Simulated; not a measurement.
# Cs_i (4-fold void) in CsBr (Pm-3m), charge −1, part 2 of 2

One charge state (−1) of a self-interstitial in CsBr (Pm-3m), run in a cell of 54 host atoms with 1 Cs put in.

Plane-wave PAW DFT, PBEsol; relaxation and single points of a defect supercell at fixed charge in a uniform background.

So far: Starting point; Relaxation, PBEsol.

## Step 3: Single point

Level of this step: plane-wave PAW DFT, PBEsol; single point of a charged defect supercell on the structure relaxed with PBEsol; PAW set soft_1.

Defect states can disperse in a cell of this size, so the energy is taken again at a 2×2×2 shifted mesh, on the relaxed structure. This run also reports how far each state near the gap is spread.

The sampling is now a 2×2×2 shifted mesh.

The input, qm1.point/input.yaml:

```yaml
crystal:
  checkpoint: "../qm1.relax.run"
  host: checkpoint
total_charge: -1
basis:
  ecutwfc: 420
  xc_grid: 2
hamiltonian:
  xc: pbesol
  pseudopotentials: { kind: paw, paw: { folder: soft_1 }, xc_functional: pbe }
kpoints:
  mp_grid: { grid: [2, 2, 2], shift: [0.5, 0.5, 0.5] }
scf:
  occupations: { method: fermi_dirac, width: 0.01 }
  max_iter: 100
output:
  forces: true
  eigenvalues: true
  charged_corrections:
    epsilon: 2.98
    static_epsilon: 12.13
    defect_position: [0.666667, 0.166667, 0.75]
  eigenstates: { localisation: true }
  populations: true
  band_densities: [{ bands: [v1, v1] }, { bands: [c1, c1] }]
  write_density: true
  write_potential: true
  volumetric_format: npy
checkpoint:
  read: "../qm1.relax.run"
  write: "../qm1.point.run"
  compress: false
  write_wavefunctions: false
  write_every: 100000
```

Command:

```console
> dft run input.yaml --threads 4 --pin off --max-ram 15073MiB --backend cpu --events-out ev --progress --plain --runs-dir out
```

Numbers of over 12 decimals in the logs are rounded to 6 here.

The log of the run:

```text
[...]
crystal.checkpoint: the structure is that of <dir>, a `relax` run, at its step 13: its result, under pbesol at a charge of -1 e; 55 atoms read, 0 with a starting moment; crystal.structure_sha256 for this input is
[...]
Crystal: 55 atoms, lattice volume = 2061.928 Å³
Basis set: ecut = 420 eV, 40339 PW (Γ), exchange–correlation on 180×180×180 points (8 copies of the dense FFT grid, shifted against one another)
Bands: 276, of which v1, the nominal top of the filled ones, is band 221 counted from 1 (220 counted from 0)
Symmetry: 1 space group operations
[...]
k-points: 4 of 8 (time reversal used)
[...]
Stability of the state it starts from, as read at its close in the unpolarized treatment: not read negative (Ritz values of 1 − χ₀K, real part plus size of imaginary part, from 1.1 to 2.8, by its mixing steps under no symmetry)
[...]
iter 1 solved again at ethr=8.08e-6 eV; its pass at ethr=3.10e-3 eV (dr2=3.57e-2 eV) is discarded
SCF iter   1: F=—  HF=-230375.414761 eV  |F-HF|=—  |Δ(HF+E_count)|=         —  Δρ=1.29e-4  dr2=7.94e-4  ethr=8.08e-6  ⟨swp⟩=5.0  Hψ=8749  notcnv=0
eigensolver tolerance schedule: the retry pair's looser diagonalisation over-reported the residual by 43.99 of it (diagonalisation noise at 0.13 of the residual, at the tolerance the schedule requests for it); [...]
[...]
SCF iter   2: F=—  HF=-230375.414845 eV  |F-HF|=—  |Δ(HF+E_count)|=   8.41e-5  Δρ=7.36e-5  dr2=2.32e-4  ethr=1.80e-7  ⟨swp⟩=2.2  Hψ=1989  notcnv=0
[...]
SCF iter   6: F=-230375.414375 eV  HF=-230375.414375 eV  |F-HF|=2.03e-8  |Δ(HF+E_count)|=   3.34e-8  Δρ=6.39e-7  dr2=3.91e-8  ethr=2.26e-11  ⟨swp⟩=13.8  Hψ=7891  notcnv=0
SCF 1 converged in 6 iterations: F = -230375.414375 eV  dr2 = 3.91e-8
[...]
SCF converged after 6 iterations
Free energy (F): -230375.414375 eV
[...]
Internal energy: -230375.414366 eV  (E = F + TS)
E sigma→0 (E₀):  -230375.414371 eV
Entropy (-TS):   -0.000009 eV (-0.000 meV/atom)
Fermi energy:    8.347559 eV
[...]
--- Forces (eV/Å), atoms counted from 1 ---
  atom   1  Cs    -0.00022423    -0.00048641    -0.00088813
  atom   2  Br    -0.00073239    -0.00067101     0.00234643
  [... 2 atoms left out ...]
  atom   5  Cs     0.00807886    -0.00168103    -0.00514604
  [... 16 atoms left out ...]
  atom  22  Br    -0.01028363     0.01150082    -0.00356373
  [... 1 atom left out ...]
  atom  24  Br     0.00517362     0.00421668    -0.00634898
  [... 12 atoms left out ...]
  atom  37  Cs     0.00112177     0.01028905     0.00869125
  [... 2 atoms left out ...]
  atom  40  Br    -0.01080975    -0.00129655    -0.00075715
  atom  41  Cs     0.00641755     0.00026795    -0.00513152
  atom  42  Br    -0.01058259    -0.02035319    -0.00516149
  atom  43  Cs    -0.00142461     0.01233409    -0.01360138
  [... 3 atoms left out ...]
  atom  47  Cs     0.01571609    -0.01657575     0.02518877
  [... 7 atoms left out ...]
  atom  55  Cs    -0.00805712    -0.00217822    -0.00101835
  max |Σ_I F_I| component: 3.97e-5 eV/Å
--- Charged-cell corrections in eV (Makov–Payne, q = -1.000 e, ε = 2.980 of the electrons, 12.130 with the ions) ---
[...]
E_corr1          = +0.538583  (monopole, q²α_M/2εL)
  F Makov-Payne    = n/a  (the rows are of the electrons' constant alone; dft place-levels tells what screens the charge)
[...]
--- Band table (eV) ---
[...]
[... further k-points left out ...]
--- Löwdin populations: 55 sites ---
  site symbol       q [e]
     0     Cs      8.2575
     1     Br      7.6687
  [... 2 atoms left out ...]
     4     Cs      8.2604
  [... 16 atoms left out ...]
    21     Br      7.6664
  [... 1 atom left out ...]
    23     Br      7.6721
  [... 12 atoms left out ...]
    36     Cs      8.2492
  [... 2 atoms left out ...]
    39     Br      7.6667
    40     Cs      8.2768
    41     Br      7.6721
    42     Cs      8.2532
  [... 3 atoms left out ...]
    46     Cs      8.2897
  [... 7 atoms left out ...]
    54     Cs      8.3009
  spilling = 0.008193 (of n_electrons = 442.000000)
--- Band densities, each state counted as filled ---
  window                                       electrons  max residual (eV)  cut levels
  bands: [v1, v1]                               2.000000             2.9e-9           0
  bands: [c1, c1]                               2.000000             1.6e-4           0
```

Run time: 2.8 min. Hardware: 4 threads of Arm Neoverse V2, shared host; peak memory 9 GiB; 11 min of CPU time.

Under PBEsol at a 2×2×2 shifted mesh the largest force component on this structure is 0.03 eV/Å.

States next to the filling edge at the first k-point, on the run's own zero (eigenstates.tsv). The participation number counts the atoms that a state is spread over, of 55; bands count from 0.

| spin | band | energy (eV) | occupation | participation | largest share on | share |
| --- | --- | --- | --- | --- | --- | --- |
| both | 215 | 3.403 | 2.00 | 13.4 | Br48 | 0.17 |
| both | 216 | 3.415 | 2.00 | 11.6 | Br54 | 0.18 |
| both | 217 | 3.434 | 2.00 | 14.1 | Br30 | 0.14 |
| both | 218 | 3.521 | 2.00 | 6.7 | Br42 | 0.25 |
| both | 219 | 3.810 | 2.00 | 3.2 | Br6 | 0.48 |
| both | 220 | 8.236 | 2.00 | 18.7 | Cs55 | 0.16 |
| both | 221 | 8.457 | 0.00 | 42.1 | Cs37 | 0.06 |
| both | 222 | 8.534 | 0.00 | 43.5 | Cs51 | 0.04 |
| both | 223 | 8.622 | 0.00 | 41.7 | Cs9 | 0.04 |
| both | 224 | 8.719 | 0.00 | 15.4 | Cs55 | 0.19 |
| both | 225 | 8.827 | 0.00 | 36.8 | Cs53 | 0.06 |

Under PBEsol at the first k-point of a 2×2×2 shifted mesh, the highest filled state is spread over 19 of 55 atoms, and the lowest empty one, 0.22 eV above it, is spread over 42 of 55 atoms.

Löwdin populations of the atoms near the centre, and their excess over far atoms of the same element, which can also hold differences between inequivalent host sites (the log counts sites from 0):

| atom | distance from the centre (Å) | electrons | excess |
| --- | --- | --- | --- |
| Cs55 | 0.11 | 8.301 | 0.041 |
| Br24 | 3.13 | 7.672 | 0.002 |
| Br42 | 3.18 | 7.672 | 0.002 |
| Cs41 | 3.25 | 8.277 | 0.017 |
| Cs47 | 3.25 | 8.290 | 0.030 |
| Br40 | 3.67 | 7.667 | -0.003 |
| Br22 | 3.68 | 7.666 | -0.003 |
| Cs43 | 3.74 | 8.253 | -0.006 |

Smooth density of the highest filled band in the ac plane at fractional y = 0.167, through the centre, with atoms of Br and Cs within 0.45 Å of it.

Ten even steps from '0' (-0.49 × 1e-2 Å⁻³) to '9' (2.76 × 1e-2 Å⁻³), each cell a mean:
```
111111111111111111111223332211111111
111111111111111111112234443221111111
111111111111111111222235553222211111
111111111111112332222258984222223321
111111111111112222111256564211122211
111111111111111111111132033111111111
111111111111111111111133242112211111
111111111111111111111147963111211111
111111111111111111111235542111111111
111111111111111111111223322111111111
111111111111111111111122221111111111
111111111111111222111111111111122111
111111111111111122111111111111222111
111111111111111111111111111111111111
111111111111111111111111111111111111
111111111111111111111111111111111111
111111111111111111111111111111111111
111111111111111111111111111111111111
111111111111111111121111111112111111
111111111111111111121111111122111111
111111111111111111221111111122211111
111111111111111111111111111111111111
111111111111111111111111111111111111
111111111111111111111122222111111111
```
Columns run along a (12.7 Å), rows up along c (12.7 Å). Atoms in or near the plane, at fractional coordinates: Br at (0.17, 0.18), Br at (0.17, 0.51), Br at (0.17, 0.84), Br at (0.49, 0.17), Br at (0.50, 0.51), Br at (0.46, 0.88), Br at (0.84, 0.18), Br at (0.83, 0.51), Br at (0.88, 0.88), Cs at (0.67, 0.76).

Smooth density of the lowest empty band in the ac plane at fractional y = 0.167, through the centre, with atoms of Br and Cs within 0.45 Å of it.

Ten even steps from '0' (-0.22 × 1e-2 Å⁻³) to '9' (2.59 × 1e-2 Å⁻³), each cell a mean:
```
111110001111100000012468986321000000
111000000111100111012479986321111100
110011110011111111112368985310111111
110011011011111101101135653100111111
111011111011111100000011011000001111
111000000111111100001120011110001111
111110001111211110000111011000001111
211111011112221110001124432110011112
211110011112221110011235653110001112
211100000112211100101234442100101112
111111111111211111211123321112110111
111111111111211111121112211121111111
211111111111221111121011111012111112
211101100112222110000111111000011122
221110001112222111111112221111111122
221111111112222111111122221111111122
211110001112221111111122221111111112
111100000111111100000111211100001111
111011110011111111110011111011111111
111011111011111011111011111011111111
111011110011111011110111111011110011
111100000111111000001122221110000011
111110001111111000011233433211000011
111111111111110000112356654311000001
```
Columns run along a (12.7 Å), rows up along c (12.7 Å). Atoms in or near the plane, at fractional coordinates: Br at (0.17, 0.18), Br at (0.17, 0.51), Br at (0.17, 0.84), Br at (0.49, 0.17), Br at (0.50, 0.51), Br at (0.46, 0.88), Br at (0.84, 0.18), Br at (0.83, 0.51), Br at (0.88, 0.88), Cs at (0.67, 0.76).

Electrostatic potential energy in the ac plane at fractional y = 0.167, through the centre, with atoms of Br and Cs within 0.45 Å of it. With pseudopotentials it is smooth inside the atoms' cores, unlike the true potential.

Ten even steps from '0' (-56 eV) to '9' (10 eV), each cell a mean:
```
999999999999999999999999999999999999
999999899999998544799999999998633689
999973348999995100389999999997200279
999830005999996201589987778997411489
999852137999999877899865556899877899
999998789999999999998755555799999999
999999999999999999999755556899999999
999999999999999999999987678999999999
999999999999999999999999999999999999
999999899999999998889999999998899999
999963248999999963237999999852248999
999830005999999840004899999720016999
999852137999999962137999999852248999
999998789999999998889999999998899999
999999999999999999999999999999999999
999999999999999999999999999999999999
999999999999999999999999999999999999
999998899999999999999999999999899999
999962247999999863258999999973247999
999830005999999720016999999840005899
999862137999999841147999999962126999
999998899999999998889999999998889999
999999999999999999999999999999999999
999999999999999999999999999999999999
```
Columns run along a (12.7 Å; values clipped at the 3rd and 97th percentile), rows up along c (12.7 Å). Atoms in or near the plane, at fractional coordinates: Br at (0.17, 0.18), Br at (0.17, 0.51), Br at (0.17, 0.84), Br at (0.49, 0.17), Br at (0.50, 0.51), Br at (0.46, 0.88), Br at (0.84, 0.18), Br at (0.83, 0.51), Br at (0.88, 0.88), Cs at (0.67, 0.76).

## Step 4: Results

| Property | Result |
| --- | --- |
| charge | −1 |
| total moment | none, the run has no spin polarisation |
| energy gained in the first finished relaxation of this state as set up | 13.51 eV, from the start as set up |
| largest displacement from the places given at the start | 1.01 Å |
| neighbours of Cs55 | Br 3.09, Br 3.11, Cs 3.30, Cs 3.32, Cs 3.64, Cs 3.68, Br 3.74 Å |
| highest filled state at the first k-point | spread over 19 of 55 atoms |
| lowest empty state at the first k-point | 0.22 eV above it, spread over 42 of 55 atoms |

In words: At charge −1 the cell relaxes by 13.51 eV from its start (a figure that depends in part on that start) in its first finished relaxation; after the last one (PBEsol) atoms stand up to 1.01 Å from the places given at the start; at the first k-point the highest filled state is spread over 19 of 55 atoms and the lowest empty one lies 0.22 eV above it. The energy fell by 13.513 eV from the randomly displaced start; against the sites as typed, Cs47 ends farthest off, by 1.01 Å, once the mean shift is taken out. What this leaves open: PBEsol makes the gap too small and tends to spread out bound carriers; spin–orbit coupling, which can matter with heavy atoms, is left out.

[Logs are printed without paths, hosts, clocks, repeated set-up lines and the standing remarks that a program may print on its own settings, such as how far it seeks lower states.]

[Hosts, paths, dates, database ids (printed as entryN), source tags and the programs' standing remarks are cut or masked in the printed files.]

[A defect's name tells the site on which it was built; relaxed atoms can leave that site.]

[For some hosts the program warned that the k-mesh of the response run may be too coarse for force constants and the static dielectric constant; such warnings are not shown here.]
